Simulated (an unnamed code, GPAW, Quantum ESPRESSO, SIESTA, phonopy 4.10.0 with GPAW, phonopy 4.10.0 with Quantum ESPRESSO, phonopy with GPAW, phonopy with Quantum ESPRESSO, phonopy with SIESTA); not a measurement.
**Ag (Silver): bases and programs for finite displacements**

Aim: the phonons of Ag (Silver) from the forces of several programs and bases.

Main program and level: Quantum ESPRESSO 7.5; DFT LDA, plane waves, GBRV ultrasoft pseudopotentials (first level).

Report form: the programs' logs are mostly left out.

## Step 1: Set-up

It takes space group Fm-3m (No. 225, cubic). The conventional cell has a = 4.085 Å, b = 4.085 Å, c = 4.085 Å, α = 90.00°, β = 90.00°, γ = 90.00°. Nearest to Ag lie 12 Ag at 2.89 Å.

## Step 2: A probe with smearing

A cheap run with smearing and empty bands tells whether the crystal has a gap, which sets the smearing width and the k meshes later on.

This step: DFT LDA, scalar-relativistic, plane waves, PAW; PAW set soft_1 (unnamed code).

The input, input.yaml:

```yaml
crystal:
  lattice:
    - [0.0, 2.04275, 2.04275]
    - [2.04275, 0.0, 2.04275]
    - [2.04275, 2.04275, 0.0]
  atoms:
    - { symbol: Ag, position: [0.0, 0.0, 0.0] }
kpoints:
  mp_grid: { grid: [8, 8, 8] }
hamiltonian:
  xc: lda
  pseudopotentials: { kind: paw, paw: { folder: soft_1 }, xc_functional: pbe }
scf:
  occupations: { method: gaussian, width: 0.1 }
output:
  forces: true
  stress: true
  eigenvalues: true
```

Command:

```
dft run input.yaml --threads 4 --pin off --max-ram 9216MiB --backend cpu --events-out ev --progress --plain --runs-dir out
```

Elapsed: 1.5 s, on 4 threads of Intel Xeon at 2.50GHz (Skylake/Cascade Lake), shared host; peak memory 0.26 GiB; 1.6 s of CPU time.

Numbers from this step:

- pressure: -6.675 GPa
- volume per atom: 17.05 Å³
- gap on the k-mesh: 0 eV

No gap opens on this mesh, so smearing is kept; the start stands at -6.7 GPa.

## Step 3: The level's own cell, Quantum ESPRESSO LDA

A level has its own equilibrium cell, which is sought here; levels that aren't relaxed below take the first one's cell. Plane waves with GBRV ultrasoft potentials: the basis doesn't move with the atoms and converges with the cutoff.

This step: DFT LDA, plane waves, GBRV ultrasoft pseudopotentials (Quantum ESPRESSO 7.5).

The input, relax.py:

```python
import os
import numpy as np
from ase.io import read, write
from ase.calculators.espresso import Espresso, EspressoProfile
from ase.constraints import FixSymmetry
from ase.optimize import BFGS
from ase.filters import FrechetCellFilter

def calculator(label):
    return Espresso(profile=EspressoProfile(command='mpirun -n 4 pw.x -nk 4', pseudo_dir=os.path.abspath('pseudo')), directory=label,
                    pseudopotentials={'Ag': 'Ag.upf'}, kpts=(18, 18, 18),
                    input_data=dict(ecutwfc=54.0, ecutrho=324.0, occupations='smearing', smearing='fd', degauss=0.00735, conv_thr=1e-10,
                                    mixing_beta=0.7, electron_maxstep=200, tprnfor=True, tstress=True))

atoms = read('POSCAR')
atoms.set_constraint(FixSymmetry(atoms, symprec=1e-3))
atoms.calc = calculator('relax')
opt = BFGS(FrechetCellFilter(atoms), trajectory='relax.traj')
if not opt.run(fmax=0.002, steps=80):
    raise RuntimeError('relaxation not converged')
print('cell', atoms.cell.cellpar().round(4), 'volume per atom', round(atoms.get_volume() / len(atoms), 4))
```

The input, POSCAR:

```
Ag
 1.0000000000000000
     0.0000000000000000    2.0427499999999998    2.0427499999999998
     2.0427499999999998    0.0000000000000000    2.0427499999999998
     2.0427499999999998    2.0427499999999998    0.0000000000000000
 Ag 
   1
Direct
  0.0000000000000000  0.0000000000000000 -0.0000000000000000
```

Command:

```
python relax.py
```

Hardware: 4 MPI ranks.

The steps of the relaxation:

| step | energy less that of the first step (eV) | volume (Å³) |
| --- | --- | --- |
| 1 | 0.0000 | 17.05 |
| 2 | -0.0182 | 16.50 |
| 3 | -0.0226 | 15.99 |
| 4 | -0.0228 | 16.04 |
| 5 | -0.0228 | 16.04 |

| conventional cell, symmetrised | before | after | change |
| --- | --- | --- | --- |
| a (Å) | 4.085 | 4.003 | -2.0 % |
| b (Å) | 4.085 | 4.003 | -2.0 % |
| c (Å) | 4.085 | 4.003 | -2.0 % |
| volume (Å³/atom) | 17.05 | 16.04 | -5.9 % |

Final coordinates:

```
CELL_PARAMETERS angstrom
0.00000 2.00168 2.00168
2.00168 0.00000 2.00168
2.00168 2.00168 0.00000
ATOMIC_POSITIONS crystal
Ag 0.00000 0.00000 0.00000
```

Worked out from the results:

* volume per atom: 16.04 Å³

The cutoff is raised for this step, since the stress converges more slowly than the forces and a low one would shrink the cell.

## Step 4: Forces on displaced supercells, Quantum ESPRESSO LDA (own cell)

Moving one atom of a 2×2×2 supercell by 0.02 Å and reading all forces gives a row of force constants; symmetry keeps the number of cells small.

The input, forces.py:

```python
import os
import numpy as np
from ase.io import read, write
from ase.calculators.espresso import Espresso, EspressoProfile
from glob import glob

def calculator(label):
    return Espresso(profile=EspressoProfile(command='mpirun -n 4 pw.x -nk 4', pseudo_dir=os.path.abspath('pseudo')), directory=label,
                    pseudopotentials={'Ag': 'Ag.upf'}, kpts=(8, 8, 8),
                    input_data=dict(ecutwfc=40.0, ecutrho=240.0, occupations='smearing', smearing='fd', degauss=0.00735, conv_thr=1e-10,
                                    mixing_beta=0.7, electron_maxstep=200, tprnfor=True, tstress=False))

forces = []
for name in sorted(glob('POSCAR-*')):
    atoms = read(name, format='vasp')
    atoms.calc = calculator(name.replace('POSCAR', 'disp'))
    forces.append(atoms.get_forces())
    print(name, 'energy', round(atoms.get_potential_energy(), 6), 'eV  largest force', round(float(abs(forces[-1]).max()), 5), 'eV/A', flush=True)
np.save('forces.npy', np.array(forces))
```

The input, POSCAR:

```
Ag
 1.0000000000000000
     0.0000000000000000    2.0016772000000005    2.0016772000000005
     2.0016772000000005    0.0000000000000000    2.0016772000000009
     2.0016772000000005    2.0016772000000005    0.0000000000000000
 Ag 
   1
Direct
  0.0000000000000000  0.0000000000000000  0.0000000000000000
```

The input, displace.py:

```python
import phonopy
from phonopy.interface.calculator import read_crystal_structure, write_supercells_with_displacements

cell, info = read_crystal_structure('POSCAR', interface_mode='vasp')
ph = phonopy.Phonopy(cell, supercell_matrix=[2, 2, 2], primitive_matrix='P')
ph.generate_displacements(distance=0.02)
write_supercells_with_displacements('vasp', ph.supercell, ph.supercells_with_displacements)
ph.save('phonopy_disp.yaml')
print(len(ph.supercells_with_displacements), 'displaced supercells of', len(ph.supercell), 'atoms')
```

Command:

```
python displace.py
python forces.py
```

The largest force component is 0.092 eV/Å. The forces are taken at 40 Ry, well under the cutoff of the relaxation, so they carry a larger basis error.

## Step 5: Force constants by phonopy, Quantum ESPRESSO LDA (own cell)

Forces over shifts give the constants, symmetry fills in the rest, and the drift of the forces is removed so that the acoustic modes vanish at Γ. Only wavevectors that fit the supercell are exact.

The input, phonons.py:

```python
import numpy as np
import phonopy

ph = phonopy.load('phonopy_disp.yaml', produce_fc=False, is_nac=False)
f = np.load('forces.npy')
ph.forces = f - f.mean(axis=1, keepdims=True)
ph.produce_force_constants()
ph.symmetrize_force_constants()
ph.run_mesh([2, 2, 2], is_gamma_center=True)
for q, w, x in zip(ph.mesh.qpoints, ph.mesh.weights, ph.mesh.frequencies):
    print('q', np.round(q, 4), 'weight', w, 'THz', np.round(x, 3))
ph.run_mesh([15, 15, 15], is_gamma_center=True)
ph.run_thermal_properties(temperatures=[100, 300], cutoff_frequency=0.05)
for t, F, S, C in zip(*ph.thermal_properties.thermal_properties):
    print(f'T {t:.0f} K  F {F:.3f} kJ/mol  S {S:.3f} J/K/mol  Cv {C:.3f} J/K/mol')
```

Command:

```
python phonons.py
```

Numbers from this step:

```
share of modes beyond 3i cm⁻¹ on the dense interpolated mesh       : 0
lowest frequency on the path                                       : 0 cm⁻¹
lowest mode on the q mesh (acoustic ones at the zone centre apart) : 82.31 cm⁻¹
```

Frequencies (cm⁻¹) at each irreducible wavevector; negative means imaginary. Frequencies by wavevector:

| q (fractions) | star | mode 1 | mode 2 | mode 3 |
| --- | --- | --- | --- | --- |
| 0 0 0 | 1 | 0 | 0 | 0 |
| -0.5 0 0 | 4 | 82.31 | 82.31 | 190.3 |
| -0.5 -0.5 0 | 3 | 122.9 | 122.9 | 187.3 |

Phonopy, no LO-TO term. The phonon branches at the labelled points (cm⁻¹):

| point | branch 1 | branch 2 | branch 3 |
| --- | --- | --- | --- |
| Γ | 0 | 0 | 0 |
| halfway | 87 | 87 | 133 |
| X | 123 | 123 | 187 |
| halfway | 120 | 132 | 183 |
| U | 112 | 149 | 172 |
| jump to K | 112 | 149 | 172 |
| halfway | 63 | 100 | 144 |
| Γ | 0 | 0 | 0 |
| halfway | 58 | 58 | 135 |
| L | 82 | 82 | 190 |
| halfway | 99 | 126 | 178 |
| W | 123 | 159 | 159 |
| halfway | 123 | 134 | 179 |
| X | 123 | 123 | 187 |

The lowest mode on the 2×2×2 mesh, acoustic ones at Γ apart, lies at 82 cm⁻¹.

## Step 6: The level's own cell, GPAW LDA

A level has its own equilibrium cell, which is sought here; levels that aren't relaxed below take the first one's cell. Plane waves don't move with the atoms and converge with the cutoff; the PAW setups add fixed atomic parts.

This step: DFT LDA, scalar-relativistic, plane waves, GPAW PAW setups (GPAW 26.7.0).

The input, relax.py:

```python
import os
import numpy as np
from ase.io import read, write
from gpaw import GPAW, PW, FermiDirac
from ase.constraints import FixSymmetry
from ase.optimize import BFGS
from ase.filters import FrechetCellFilter

def calculator(label):
    return GPAW(mode=PW(650), xc='LDA', kpts={'size': (18, 18, 18), 'gamma': True}, occupations=FermiDirac(0.1),
                convergence={'forces': 1e-4, 'density': 1e-7}, maxiter=200, txt=label + '.txt')

atoms = read('POSCAR')
atoms.set_constraint(FixSymmetry(atoms, symprec=1e-3))
atoms.calc = calculator('relax')
opt = BFGS(FrechetCellFilter(atoms), trajectory='relax.traj')
if not opt.run(fmax=0.002, steps=80):
    raise RuntimeError('relaxation not converged')
print('cell', atoms.cell.cellpar().round(4), 'volume per atom', round(atoms.get_volume() / len(atoms), 4))
```

POSCAR is that of step 4.

Command:

```
mpirun -n 4 gpaw python relax.py
```

Little changed from the start: no atom moved by 0.005 Å and no cell edge by 0.1 %.

Worked out from the results:

| Property | Result |
| --- | --- |
| volume per atom | 16.02 Å³ |

Its volume is 0.1 % below that of the first level. The cutoff is raised for this step, since the stress converges more slowly than the forces and a low one would shrink the cell.

## Step 7: Displaced cells, GPAW LDA (own cell)

The input, forces.py:

```python
import os
import numpy as np
from ase.io import read, write
from gpaw import GPAW, PW, FermiDirac
from glob import glob
from ase.parallel import parprint, world

def calculator(label):
    return GPAW(mode=PW(600), xc='LDA', kpts={'size': (8, 8, 8), 'gamma': True}, occupations=FermiDirac(0.1),
                convergence={'forces': 1e-4, 'density': 1e-7}, maxiter=200, txt=label + '.txt')

forces = []
for name in sorted(glob('POSCAR-*')):
    atoms = read(name, format='vasp')
    atoms.calc = calculator(name.replace('POSCAR', 'disp'))
    forces.append(atoms.get_forces())
    parprint(name, 'energy', round(atoms.get_potential_energy(), 6), 'eV  largest force', round(float(abs(forces[-1]).max()), 5), 'eV/A', flush=True)
if world.rank == 0:
    np.save('forces.npy', np.array(forces))
```

The input, POSCAR:

```
Ag
 1.0000000000000000
     0.0000000000000000    2.0010144999999984    2.0010144999999988
     2.0010145000000006    0.0000000000000000    2.0010144999999997
     2.0010145000000006    2.0010144999999993    0.0000000000000000
 Ag 
   1
Direct
  0.0000000000000000  0.0000000000000000  0.0000000000000000
```

displace.py is that of step 4.

Command:

```
python displace.py
mpirun -n 4 gpaw python forces.py
```

Hardware: 4 MPI ranks.

Worked out from the results:

```
net force left over, by displaced cell : 0 eV/Å
```

The largest force component is 0.091 eV/Å.

## Step 8: Force constants by phonopy, GPAW LDA (own cell)

phonons.py is that of step 5.

Command:

```
python phonons.py
```

Worked out from the results:

```
lowest mode on the q mesh (acoustic ones at the zone centre apart) : 81.6 cm⁻¹
```

Frequencies (cm⁻¹) at each irreducible wavevector; negative means imaginary. Frequencies by wavevector:

| q (fractions) | star | mode 1 | mode 2 | mode 3 |
| --- | --- | --- | --- | --- |
| 0 0 0 | 1 | 0 | 0 | 0 |
| -0.5 0 0 | 4 | 81.6 | 81.6 | 188.8 |
| -0.5 -0.5 0 | 3 | 121.6 | 121.6 | 185.6 |

Phonopy, no LO-TO term. The phonon branches at the labelled points (cm⁻¹):

| point | branch 1 | branch 2 | branch 3 |
| --- | --- | --- | --- |
| Γ | 0 | 0 | 0 |
| halfway | 87 | 87 | 132 |
| X | 122 | 122 | 186 |
| halfway | 119 | 130 | 182 |
| U | 110 | 148 | 170 |
| jump to K | 110 | 148 | 170 |
| halfway | 62 | 99 | 143 |
| Γ | 0 | 0 | 0 |
| halfway | 58 | 58 | 134 |
| L | 82 | 82 | 189 |
| halfway | 98 | 125 | 177 |
| W | 122 | 157 | 157 |
| halfway | 122 | 133 | 178 |
| X | 122 | 122 | 186 |

The highest mode goes from 190.3 cm⁻¹ in the first level to 188.8 cm⁻¹, in a cell 0.1 % smaller.

## Step 9: The two compared: Quantum ESPRESSO LDA GBRV ultrasoft 40 (own cell) and GPAW LDA 600 (own cell)

Modes are matched by rank at each shared wavevector, so modes of unlike symmetry can be paired where their order differs.

Numbers from this step:

- root-mean-square difference: 1.25 cm⁻¹
- largest difference: 1.65 cm⁻¹
- root-mean-square difference on the path: 1.2 cm⁻¹
- largest difference on the path: 1.7 cm⁻¹

Mode numbers are those of the first run; the acoustic modes at Γ are left out. Frequencies side by side, by row:

| q (reciprocal lattice) | mode | Quantum ESPRESSO LDA GBRV ultrasoft 40 (own cell) (cm⁻¹) | GPAW LDA 600 (own cell) (cm⁻¹) |
| --- | --- | --- | --- |
| -0.5 0 0 | 1 | 82.31 | 81.6 |
| -0.5 0 0 | 2 | 82.31 | 81.6 |
| -0.5 0 0 | 3 | 190.3 | 188.8 |
| -0.5 -0.5 0 | 1 | 122.9 | 121.6 |
| -0.5 -0.5 0 | 2 | 122.9 | 121.6 |
| -0.5 -0.5 0 | 3 | 187.3 | 185.6 |

Lines: Quantum ESPRESSO LDA GBRV ultrasoft 40 (own cell). Phonon branches along the path, in cm⁻¹:

(Unchanged from step 5.)

The same for GPAW LDA 600 (own cell):

| point | branch 1 | branch 2 | branch 3 |
| --- | --- | --- | --- |
| Γ | 0 | 0 | 0 |
| X | 122 | 122 | 186 |
| U | 110 | 148 | 170 |
| K | 110 | 148 | 170 |
| Γ | 0 | 0 | 0 |
| L | 82 | 82 | 189 |
| W | 122 | 157 | 157 |
| X | 122 | 122 | 186 |

Differences on the mesh leave out the acoustic modes at Γ and count each listed wavevector once.

The largest difference on the solved modes is 1.65 cm⁻¹, 0.87 % of the first level's highest frequency.

## Step 10: The level's own cell, SIESTA LDA DZP

A level has its own equilibrium cell, which is sought here; levels that aren't relaxed below take the first one's cell. Strictly confined atomic orbitals (DZP) keep the basis small; forces then carry an error of the basis and a ripple from the real-space grid.

This step: DFT LDA, numerical atomic orbitals (DZP), PseudoDojo norm-conserving pseudopotentials converted to PSML (SIESTA 5.4.2).

The input, relax.py:

```python
import os
import numpy as np
from ase.io import read, write
from ase.units import Rydberg
from ase.calculators.siesta import Siesta
from ase.calculators.siesta.parameters import Species
from ase.constraints import FixSymmetry
from ase.optimize import BFGS
from ase.filters import FrechetCellFilter

def calculator(label):
    return Siesta(label='siesta', directory=label, command='mpirun -n 4 siesta < PREFIX.fdf > PREFIX.out', xc='PW92', basis_set='DZP',
                  energy_shift=0.005 * Rydberg, mesh_cutoff=800 * Rydberg, spin='non-polarized', pseudo_path=os.path.abspath('pseudo'), symlink_pseudos=True,
                  species=[Species(symbol=e, basis_set='DZP', pseudopotential=e + '.psml') for e in ['Ag']],
                  fdf_arguments={'kgrid.MonkhorstPack': ['18 0 0 0.0', '0 18 0 0.0', '0 0 18 0.0'], 'SCF.DM.Tolerance': 1e-6, 'MaxSCFIterations': 200, 'SCF.MustConverge': True,
                                 'ElectronicTemperature': '0.1 eV', 'SCF.Mixer.Weight': 0.2, 'SCF.Mixer.History': 8, 'Diag.ParallelOverK': True,
                                 'Grid.CellSampling': ['0.5 0.5 0.0', '0.5 0.0 0.5', '0.0 0.5 0.5']})

atoms = read('POSCAR')
atoms.set_constraint(FixSymmetry(atoms, symprec=1e-3))
atoms.calc = calculator('relax')
opt = BFGS(FrechetCellFilter(atoms), trajectory='relax.traj')
if not opt.run(fmax=0.002, steps=80):
    raise RuntimeError('relaxation not converged')
print('cell', atoms.cell.cellpar().round(4), 'volume per atom', round(atoms.get_volume() / len(atoms), 4))
```

The input, POSCAR:

```
Ag
 1.0000000000000000
     0.0000000000000000    2.0016772000000005    2.0016772000000005
     2.0016772000000005    0.0000000000000000    2.0016772000000009
     2.0016772000000005    2.0016772000000005    0.0000000000000000
 Ag 
   1
Direct
  0.0000000000000000  0.0000000000000000  0.0000000000000000
```

Command:

```
python relax.py
```

The steps of the relaxation:

| step | energy less that of the first step (eV) | volume (Å³) |
| --- | --- | --- |
| 1 | 0.0000 | 16.04 |
| 2 | -0.0015 | 15.89 |
| 3 | -0.0017 | 15.80 |
| 4 | -0.0017 | 15.81 |

| conventional cell, symmetrised | before | after | change |
| --- | --- | --- | --- |
| a (Å) | 4.003 | 3.984 | -0.5 % |
| b (Å) | 4.003 | 3.984 | -0.5 % |
| c (Å) | 4.003 | 3.984 | -0.5 % |
| volume (Å³/atom) | 16.04 | 15.81 | -1.5 % |

Final coordinates:

```
Ag
1.0
     0.00000    1.99190    1.99190
     1.99190    0.00000    1.99190
     1.99190    1.99190    0.00000
Ag
1
Cartesian
  0.0000 0.0000 0.0000
```

Worked out from the results:

* volume per atom: 15.81 Å³

Its volume is 1.5 % below that of the first level.

[end of part 1 of 2]

[Host names and launcher messages were left out of these logs when they were recorded.]

[Logs are printed without paths, hosts, clocks, repeated set-up lines and the standing remarks that a program may print on its own settings, such as how far it seeks lower states.]

[Hosts, paths, dates, database ids (printed as entryN), source tags and the programs' standing remarks are cut or masked in the printed files.]
